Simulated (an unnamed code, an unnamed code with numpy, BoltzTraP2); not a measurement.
# Cu2O (Cuprite): gap and masses at several levels of theory, part 2 of 2

Aim: how much do the gap and the masses of Cu2O (Cuprite) depend on the level of theory, and what does each level cost?

unnamed code; DFT PBEsol, scalar-relativistic, plane waves, PAW (the session's first sound run).

So far, gap on the ground-state mesh (eV): step 2 (run at the given cell, PBEsol) 0.498; step 5 (PBE spin-orbit, smearing width 0.01 eV, other band count) 0.449; step 6 (BLYP, smearing width 0.01 eV) 0.662; step 7 (BLYP, smearing width 0.01 eV, other band count) 0.662; step 8 (r2SCAN, cutoff 500 eV, smearing width 0.01 eV) 0.771.

The database entry behind the starting cell differs from later determinations by our own check (0.1 to 0.3 % short, probably kX units), so it need not match the best structure at ambient conditions.

## 9. Effective masses, r2SCAN

Level of this step: DFT r2SCAN, scalar-relativistic, plane waves, PAW (unnamed code).

The geometry of step 7 again, with the functional and the cutoff changed.

The input, input.yaml:

```yaml
crystal:
  lattice:
    - [4.26, 0.0, 0.0]
    - [0.0, 4.26, 0.0]
    - [0.0, 0.0, 4.26]
  atoms:
    - { symbol: Cu, position: [0.25, 0.25, 0.25] }
    - { symbol: Cu, position: [0.25, 0.75, 0.75] }
    - { symbol: Cu, position: [0.75, 0.75, 0.25] }
    - { symbol: Cu, position: [0.75, 0.25, 0.75] }
    - { symbol: O, position: [0.0, 0.0, 0.0] }
    - { symbol: O, position: [0.5, 0.5, 0.5] }
kpoints:
  mp_grid: { grid: [8, 8, 8] }
hamiltonian:
  xc: r2scan
scf:
  occupations: { method: gaussian, width: 0.01 }
  n_extra_bands: 12
output:
  eigenvalues: true
  eigenstates:
    kpoints:
      - [0.0, 0.0, 0.0]
      - [0.005424, 0.0, 0.0]
      - [0.0, 0.005424, 0.0]
      - [0.0, 0.0, 0.005424]
      - [0.003835348, 0.003835348, 0.0]
      - [0.003835348, -0.003835348, 0.0]
      - [0.003835348, 0.0, 0.003835348]
      - [0.003835348, 0.0, -0.003835348]
      [... 151 more points cut here ...]
checkpoint:
  read: start.run
  write: ck
  compress: false
  write_wavefunctions: false
  write_every: 100000
```

The cutoff isn't typed and follows the default for these files.

The run is started by

```console
$ dft run input.yaml --threads 4 --pin off --max-ram 16384MiB --backend cpu --events-out ev --progress --plain --runs-dir out
```

Numbers of over 12 decimals in the logs are rounded to 6 here.

What it wrote:

```text
[...]
Crystal: 6 atoms, lattice volume = 77.309 Å³
Basis set: ecut = 500 eV, 1935 PW (Γ), exchange–correlation on 128×128×128 points (64 copies of the dense FFT grid, shifted against one another)
Bands: 56, of which v1, the nominal top of the filled ones, is band 44 counted from 1 (43 counted from 0)
Symmetry: 48 space group operations
[...]
k-points: 35 of 512
[...]
--- Band table (eV; the first three rows and the last of 35) ---
  k-point 0: bands = [... 40 lower, 9.1598, 10.8021, 10.8021, 10.8021, 11.5730, 12.2842, 12.2842, 19.2334, ... 8 higher]
  k-point 1: bands = [... 40 lower, 9.1434, 10.2410, 10.7643, 10.7643, 11.7107, 12.5334, 12.8835, 18.8892, ... 8 higher]
  k-point 2: bands = [... 40 lower, 9.1589, 9.4411, 10.6572, 10.6572, 12.1044, 13.1966, 13.6315, 18.1404, ... 8 higher]
  k-point 34: bands = [... 40 lower, 9.8876, 10.2050, 10.2050, 10.2050, 13.5164, 13.5164, 13.5164, 16.0456, ... 8 higher]
[key lines of the parts left out:]
SCF converged after 2 iterations
Free energy (F): -27659.838755 eV
Fermi energy:    11.187580 eV
```

The job ended after 12 s (4 threads of Arm Neoverse V2, shared host; peak memory 0.74 GiB; 49 s of CPU time).

Numbers from this step:

| Property | Result |
| --- | --- |
| gap | 0.7709 eV |
| least direct gap at the extrema | 0.7709 eV |

Principal masses from central differences at 0.008 and 0.03 1/Å; none where several bands meet, where no mass tensor could be fitted or where the gap at the point is too small for a parabola. Band extrema:

| band | point | k1 | k2 | k3 | valleys in the zone | degeneracy | E - E_VBM (eV) | direct gap there (eV) | m1 (m_e) | m2 (m_e) | m3 (m_e) | DOS mass of one valley (m_e) | conductivity mass (m_e) | non-parabolicity (1/eV) |
| --- | --- | --- | --- | --- | --- | --- | --- | --- | --- | --- | --- | --- | --- | --- |
| conduction | Γ | 0 | 0 | 0 | 1 | 1 | 0.7709 | 0.7709 | 0.931 | 0.931 | 0.931 | 0.931 | 0.931 | - |
| valence | Γ | 0 | 0 | 0 | 1 | 3 | 0 | 0.7709 | - | - | - | - | - | - |
| valence | R | -0.5 | -0.5 | -0.5 | 1 | 3 | -0.597 | 3.311 | - | - | - | - | - | - |

The gap goes from 0.50 eV at the first level to 0.77 eV.

## 10. Self-consistent run, PBE

The same cell under PBE, so that only the level of theory changes.

This step: DFT PBE, scalar-relativistic, plane waves, PAW (unnamed code).

input.yaml, the sections that differ from step 9:

```yaml
hamiltonian:
  xc: pbe
scf:
  occupations: { method: gaussian, width: 0.01 }
output:
  forces: true
  stress: true
  eigenvalues: true
  populations: true
# crystal, kpoints: as in step 9
# checkpoint: removed
```

What it wrote:

```text
[...]
Crystal: 6 atoms, lattice volume = 77.309 Å³
Basis set: ecut = 420 eV, 1503 PW (Γ), exchange–correlation on 60×60×60 points (8 copies of the dense FFT grid, shifted against one another)
Bands: 53, of which v1, the nominal top of the filled ones, is band 44 counted from 1 (43 counted from 0)
Symmetry: 48 space group operations
[...]
k-points: 35 of 512
[...]
k-point 2: bands = [... 40 lower, 9.4470, 9.6311, 10.8482, 10.8482, 12.0566, 13.1298, 13.5784, 17.9676, ... 5 higher]
  k-point 34: bands = [... 40 lower, 10.0122, 10.4293, 10.4293, 10.4293, 13.4224, 13.4224, 13.4224, 15.8714, ... 5 higher]
--- Löwdin populations: 6 sites ---
  site symbol       q [e]
     0     Cu     18.4429
     1     Cu     18.4429
     2     Cu     18.4429
     3     Cu     18.4429
     4      O      6.9320
     5      O      6.9320
  spilling = 0.004140 (of n_electrons = 88.000000)
[key lines of the parts left out:]
SCF converged after 7 iterations
Free energy (F): -27632.971199 eV
Fermi energy:    11.264904 eV
P = ⅓ Tr σ = 3.1972 GPa (31.972 kbar)
```

Wall time 2.2 s (4 threads); peak memory 0.45 GiB.

Numbers from this step:

```yaml
free_energy: -27632.9712 eV
pressure: 3.197 GPa
energy_per_atom: -4605.4952 eV
gap_on_the_ground_state_mesh: 0.5339 eV
direct_gap_on_the_ground_state_mesh: 0.5339 eV
```

Against step 6 (now PBE), the gap on the ground-state mesh goes from 0.662 to 0.534 eV and the pressure goes from 8.51 GPa to 3.20 GPa.

## 11. Effective masses, PBE

Against step 9, at the same geometry, the functional and the cutoff change.

input.yaml, the sections that differ from step 10:

```yaml
scf:
  occupations: { method: gaussian, width: 0.01 }
  n_extra_bands: 12
output:
  eigenvalues: true
  eigenstates:
    kpoints:
      - [0.0, 0.0, 0.0]
      - [0.005424, 0.0, 0.0]
      - [0.0, 0.005424, 0.0]
      - [0.0, 0.0, 0.005424]
      - [0.003835348, 0.003835348, 0.0]
      - [0.003835348, -0.003835348, 0.0]
      - [0.003835348, 0.0, 0.003835348]
      - [0.003835348, 0.0, -0.003835348]
      [... 151 more points cut here ...]
checkpoint:
  read: start.run
  write: ck
  compress: false
  write_wavefunctions: false
  write_every: 100000
# crystal, kpoints, hamiltonian: as in step 10
```

What it wrote:

```text
[...]
Crystal: 6 atoms, lattice volume = 77.309 Å³
Basis set: ecut = 420 eV, 1503 PW (Γ)
Bands: 56, of which v1, the nominal top of the filled ones, is band 44 counted from 1 (43 counted from 0)
Symmetry: 48 space group operations
[...]
k-points: 35 of 512
[...]
--- Band table (eV; the first three rows and the last of 35) ---
  k-point 0: bands = [... 40 lower, 9.4434, 10.9979, 10.9979, 10.9979, 11.5318, 12.2115, 12.2115, 18.9100, ... 8 higher]
  k-point 1: bands = [... 40 lower, 9.4279, 10.4081, 10.9591, 10.9591, 11.6679, 12.4656, 12.8412, 18.5814, ... 8 higher]
  k-point 2: bands = [... 40 lower, 9.4471, 9.6312, 10.8482, 10.8482, 12.0566, 13.1299, 13.5784, 17.9676, ... 8 higher]
  k-point 34: bands = [... 40 lower, 10.0122, 10.4293, 10.4293, 10.4293, 13.4224, 13.4224, 13.4224, 15.8715, ... 8 higher]
[key lines of the parts left out:]
SCF converged after 2 iterations
Free energy (F): -27632.971217 eV
Fermi energy:    11.264929 eV
```

Wall time 6.9 s (4 threads); peak memory 0.57 GiB.

Numbers from this step:

```yaml
gap: 0.5339 eV
least_direct_gap_at_the_extrema: 0.5339 eV
```

Principal masses from central differences at 0.008 and 0.03 1/Å; none where several bands meet, where no mass tensor could be fitted or where the gap at the point is too small for a parabola. Band extrema:

| band | point | k1 | k2 | k3 | valleys in the zone | degeneracy | E - E_VBM (eV) | direct gap there (eV) | m1 (m_e) | m2 (m_e) | m3 (m_e) | DOS mass of one valley (m_e) | conductivity mass (m_e) | non-parabolicity (1/eV) |
| --- | --- | --- | --- | --- | --- | --- | --- | --- | --- | --- | --- | --- | --- | --- |
| conduction | Γ | 0 | 0 | 0 | 1 | 1 | 0.5339 | 0.5339 | 0.942 | 0.942 | 0.942 | 0.942 | 0.942 | - |
| valence | Γ | 0 | 0 | 0 | 1 | 3 | 0 | 0.5339 | - | - | - | - | - | - |
| valence | R | -0.5 | -0.5 | -0.5 | 1 | 3 | -0.5685 | 2.993 | - | - | - | - | - | - |

The gap goes from 0.50 eV at the first level to 0.53 eV.

## 12. Self-consistent run, LDA

The same cell under LDA, so that only the level of theory changes.

This step: DFT LDA, scalar-relativistic, plane waves, PAW (unnamed code).

input.yaml, the sections that differ from step 11:

```yaml
hamiltonian:
  xc: lda
scf:
  occupations: { method: gaussian, width: 0.01 }
output:
  forces: true
  stress: true
  eigenvalues: true
  populations: true
# crystal, kpoints: as in step 11
# checkpoint: removed
```

What it wrote:

```text
[...]
Crystal: 6 atoms, lattice volume = 77.309 Å³
Basis set: ecut = 420 eV, 1503 PW (Γ)
Bands: 53, of which v1, the nominal top of the filled ones, is band 44 counted from 1 (43 counted from 0)
Symmetry: 48 space group operations
[...]
k-points: 35 of 512
[...]
k-point 2: bands = [... 40 lower, 8.9927, 9.1674, 10.3808, 10.3808, 11.5996, 12.6617, 13.1156, 17.4902, ... 5 higher]
  k-point 34: bands = [... 40 lower, 9.5178, 9.9683, 9.9683, 9.9683, 12.9544, 12.9544, 12.9544, 15.3784, ... 5 higher]
--- Löwdin populations: 6 sites ---
  site symbol       q [e]
     0     Cu     18.4533
     1     Cu     18.4533
     2     Cu     18.4533
     3     Cu     18.4533
     4      O      6.9074
     5      O      6.9074
  spilling = 0.004224 (of n_electrons = 88.000000)
[key lines of the parts left out:]
SCF converged after 8 iterations
Free energy (F): -27330.472577 eV
Fermi energy:    10.803158 eV
P = ⅓ Tr σ = -8.4097 GPa (-84.097 kbar)
```

Wall time 2.2 s (4 threads); peak memory 0.44 GiB; 8.1 s of CPU time.

This step gave:

- free energy: -27330.4726 eV
- pressure: -8.410 GPa
- energy per atom: -4555.0788 eV
- gap on the ground-state mesh: 0.5376 eV
- direct gap on the ground-state mesh: 0.5376 eV

Against step 10 (now LDA), the gap on the ground-state mesh goes from 0.534 to 0.538 eV.

## 13. Effective masses, LDA

The geometry of step 11 again, with the functional changed.

input.yaml, the sections that differ from step 12:

```yaml
scf:
  occupations: { method: gaussian, width: 0.01 }
  n_extra_bands: 12
output:
  eigenvalues: true
  eigenstates:
    kpoints:
      - [0.0, 0.0, 0.0]
      - [0.005424, 0.0, 0.0]
      - [0.0, 0.005424, 0.0]
      - [0.0, 0.0, 0.005424]
      - [0.003835348, 0.003835348, 0.0]
      - [0.003835348, -0.003835348, 0.0]
      - [0.003835348, 0.0, 0.003835348]
      - [0.003835348, 0.0, -0.003835348]
      [... 151 more points cut here ...]
checkpoint:
  read: start.run
  write: ck
  compress: false
  write_wavefunctions: false
  write_every: 100000
# crystal, kpoints, hamiltonian: as in step 12
```

What it wrote:

```text
[...]
Crystal: 6 atoms, lattice volume = 77.309 Å³
Basis set: ecut = 420 eV, 1503 PW (Γ)
Bands: 56, of which v1, the nominal top of the filled ones, is band 44 counted from 1 (43 counted from 0)
Symmetry: 48 space group operations
[...]
k-points: 35 of 512
[...]
--- Band table (eV; the first three rows and the last of 35) ---
  k-point 0: bands = [... 40 lower, 8.9847, 10.5342, 10.5342, 10.5342, 11.0718, 11.7403, 11.7403, 18.3824, ... 8 higher]
  k-point 1: bands = [... 40 lower, 8.9696, 9.9425, 10.4945, 10.4945, 11.2089, 11.9956, 12.3739, 18.0711, ... 8 higher]
  k-point 2: bands = [... 40 lower, 8.9927, 9.1674, 10.3807, 10.3807, 11.5995, 12.6616, 13.1156, 17.4901, ... 8 higher]
  k-point 34: bands = [... 40 lower, 9.5177, 9.9682, 9.9682, 9.9682, 12.9544, 12.9544, 12.9544, 15.3783, ... 8 higher]
[key lines of the parts left out:]
SCF converged after 2 iterations
Free energy (F): -27330.472577 eV
Fermi energy:    10.803114 eV
```

Elapsed: 7 s, on 4 threads; peak memory 0.57 GiB; 27 s of CPU time.

This step gave:

* gap: 0.5376 eV
* least direct gap at the extrema: 0.5376 eV

Principal masses from central differences at 0.008 and 0.03 1/Å; none where several bands meet, where no mass tensor could be fitted or where the gap at the point is too small for a parabola. Band extrema:

| band | point | k1 | k2 | k3 | valleys in the zone | degeneracy | E - E_VBM (eV) | direct gap there (eV) | m1 (m_e) | m2 (m_e) | m3 (m_e) | DOS mass of one valley (m_e) | conductivity mass (m_e) | non-parabolicity (1/eV) |
| --- | --- | --- | --- | --- | --- | --- | --- | --- | --- | --- | --- | --- | --- | --- |
| conduction | Γ | 0 | 0 | 0 | 1 | 1 | 0.5376 | 0.5376 | 0.936 | 0.936 | 0.936 | 0.936 | 0.936 | - |
| valence | Γ | 0 | 0 | 0 | 1 | 3 | 0 | 0.5376 | - | - | - | - | - | - |
| valence | R | -0.5 | -0.5 | -0.5 | 1 | 3 | -0.566 | 2.986 | - | - | - | - | - | - |

The gap goes from 0.50 eV at the first level to 0.54 eV.

## 14. The levels side by side

This step: a comparison of the levels above (unnamed code with numpy post-processing).

Conductivity masses. Electrons: from the curvature at the edge. Holes: thermal values at 300 K, over all valleys and branches. CPU times add up the ground-state, band and mass runs of each level on shared hosts; where the first level's ground state is a relaxation, they do not compare like with like.

| level | gap (eV) | VBM | CBM | electron conductivity mass (mₑ) | hole conductivity mass (mₑ) | CPU (s) |
| --- | --- | --- | --- | --- | --- | --- |
| PBEsol, PAW | 0.498 | Γ | Γ | 0.94 | 1.56 | 58 |
| PBE, spin-orbit coupling, PAW | 0.449 | Γ | Γ | 0.95 | 1.45 | 794 |
| BLYP, PAW | 0.662 | Γ | Γ | 0.94 | 1.64 | 57 |
| r2SCAN, PAW | 0.771 | Γ | Γ | 0.931 | 1.67 | 97 |
| PBE, PAW | 0.534 | Γ | Γ | 0.942 | 1.59 | 55 |
| LDA, PAW | 0.538 | Γ | Γ | 0.936 | 1.57 | 55 |

## 15. Results

| Property | Result |
| --- | --- |
| PBEsol, PAW | gap 0.50 eV, Γ to Γ, electron conductivity mass 0.94 mₑ |
| PBE, spin-orbit coupling, PAW | gap 0.45 eV, Γ to Γ, electron conductivity mass 0.95 mₑ |
| BLYP, PAW | gap 0.66 eV, Γ to Γ, electron conductivity mass 0.94 mₑ |
| r2SCAN, PAW | gap 0.77 eV, Γ to Γ, electron conductivity mass 0.931 mₑ |
| PBE, PAW | gap 0.53 eV, Γ to Γ, electron conductivity mass 0.942 mₑ |
| LDA, PAW | gap 0.54 eV, Γ to Γ, electron conductivity mass 0.936 mₑ |

In words: The electron mass moves less than the gap (0.93 to 0.95 mₑ), so the choice among these levels matters little for it. At the common cell the levels leave pressures from -8.4 to 8.5 GPa; each relaxed on its own would give another gap. Spin–orbit coupling changes the gap by -0.09 eV. Every level here is semilocal, and such functionals tend to give gaps that are too small, so their spread is no measure of the error. All levels share one cell, so the differences come from the level of theory, with the cutoffs and files that go with it.

Calculation against experiment:

```
                                       quantity  measured         PBEsol
effective mass (band mass at the minimum) (m_e)      0.99  0.94 (-5.1 %)
```

Measured values from pmc:5959916 (2018).

**Verdict.** The effective mass is off by -5.1 %: good agreement. No cell relaxation is part of this session.

[Launcher and loader lines and one remark on files are left out of these logs.]

[Logs are printed without paths, hosts, clocks, repeated set-up lines and the standing remarks that a program may print on its own settings, such as how far it seeks lower states.]

[Hosts, paths, dates, database ids (printed as entryN), source tags and the programs' standing remarks are cut or masked in the printed files.]
